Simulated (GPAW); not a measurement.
The F K edge of atom 2 in BaF2 (Frankdicksonite, Fm-3m), with 4 Ba at 2.68 Å (tetrahedral, site symmetry -43m), was computed in 2 ways: full core hole (charged cell) and no core hole. Program and functional: GPAW, PBE, Gaussian full width 0.9 eV up to 4 eV, rising linearly to 3.5 eV at 25 eV; cells of 3 and 18 atoms (the run without a hole in the smaller).

Each run is counted from its own lowest empty level or Fermi level and scaled to a mean of 1 over its first 20 eV.

```csv
E (eV),run 1,run 2
-2.0,0.00,0.00
-1.5,0.00,0.00
-1.0,0.00,0.00
-0.5,0.00,0.01
0.0,0.11,0.21
0.5,0.70,1.27
1.0,1.29,1.95
1.5,0.92,0.90
2.0,0.56,0.53
2.5,1.02,1.11
3.0,1.21,1.62
3.5,1.19,1.81
4.0,1.19,2.11
4.5,2.29,2.12
5.0,2.80,1.02
5.5,1.37,0.37
6.0,0.57,0.32
6.5,0.66,0.52
7.0,1.00,0.80
7.5,1.17,0.94
8.0,1.05,0.89
8.5,0.89,0.82
9.0,0.84,0.76
9.5,0.83,0.71
10.0,0.81,0.70
10.5,0.79,0.72
11.0,0.78,0.73
11.5,0.76,0.70
12.0,0.72,0.69
12.5,0.67,0.72
13.0,0.66,0.80
13.5,0.72,0.91
14.0,0.85,1.02
14.5,0.98,1.09
15.0,1.02,1.09
15.5,0.95,1.05
16.0,0.84,1.00
16.5,0.79,1.01
17.0,0.84,1.08
17.5,0.98,1.17
18.0,1.13,1.21
18.5,1.22,1.17
19.0,1.21,1.05
19.5,1.08,0.89
20.0,0.88,0.73
20.5,0.68,0.63
21.0,0.53,0.58
21.5,0.46,0.61
22.0,0.47,0.68
22.5,0.53,0.79
23.0,0.63,0.92
23.5,0.75,1.04
24.0,0.86,1.13
24.5,0.95,1.17
25.0,0.99,1.16
25.5,0.98,1.11
26.0,0.95,1.06
26.5,0.90,1.02
27.0,0.86,1.01
27.5,0.84,1.05
28.0,0.86,1.11
28.5,0.92,1.18
29.0,1.00,1.24
29.5,1.09,1.25
30.0,1.17,1.23
30.5,1.20,1.15
31.0,1.19,1.05
```

Which run is which?

Run 1: no core hole (area from −2 to 6 eV 7.5, main maxima 1.0 eV (1.29), 3.0 eV (1.21), 4.9 eV (2.91) and 18.7 eV (1.23)). Run 2: full core hole (charged cell) (area from −2 to 6 eV 7.6, main maxima 0.9 eV (1.99), 4.3 eV (2.26), 14.8 eV (1.10) and 18.0 eV (1.21)). With each curve scaled to its own mean, the area from −2 to 6 eV with the hole is 7.6 against 7.5, and the centre of weight from −1 to 20 eV moves by -0.1 eV (first and strongest maxima below 20 eV: 1.0 eV (1.29), 4.9 eV (2.91) and 18.7 eV (1.23) without the hole, 0.9 eV (1.99), 4.3 eV (2.26) and 18.0 eV (1.21) with it); the shape changes all the same, by 38 % r.m.s.

Run times and hardware (GPAW, PBE, BaF2, cutoff 500 eV), all on 4 MPI ranks of Arm Neoverse V1, shared host:

| run | atoms | k-mesh | spectrum's k-mesh | empty bands | core hole | wall time |
| --- | --- | --- | --- | --- | --- | --- |
| SCF | 3 | 7×7×7 | – | – | – | 6.5 s |
| core-level spectrum | 3 | 7×7×7 | 6×6×6 | 39 | – | 41 s |
| core-level spectrum | 18 | 3×3×3 | 4×3×4 | 215 | FCH | 7.3 min |

[Banner, clock and machine lines of the logs are left out without a mark of their own.]

[Logs are printed without paths, hosts, clocks, repeated set-up lines and the standing remarks that a program may print on its own settings, such as how far it seeks lower states.]

[Hosts, paths, dates, database ids (printed as entryN), source tags and the programs' standing remarks are cut or masked in the printed files.]

[Lists of maxima count a maximum above −3 eV only where it reaches 4 % of the highest in the window and stands out from its surroundings by 2 % of it (1.5 % where it reaches 55 %); shoulders and weaker maxima are passed over, and of the rest the first, up to two pre-edge ones and the few strongest are named.]

[This study's Quantum ESPRESSO runs used version 7.5.]
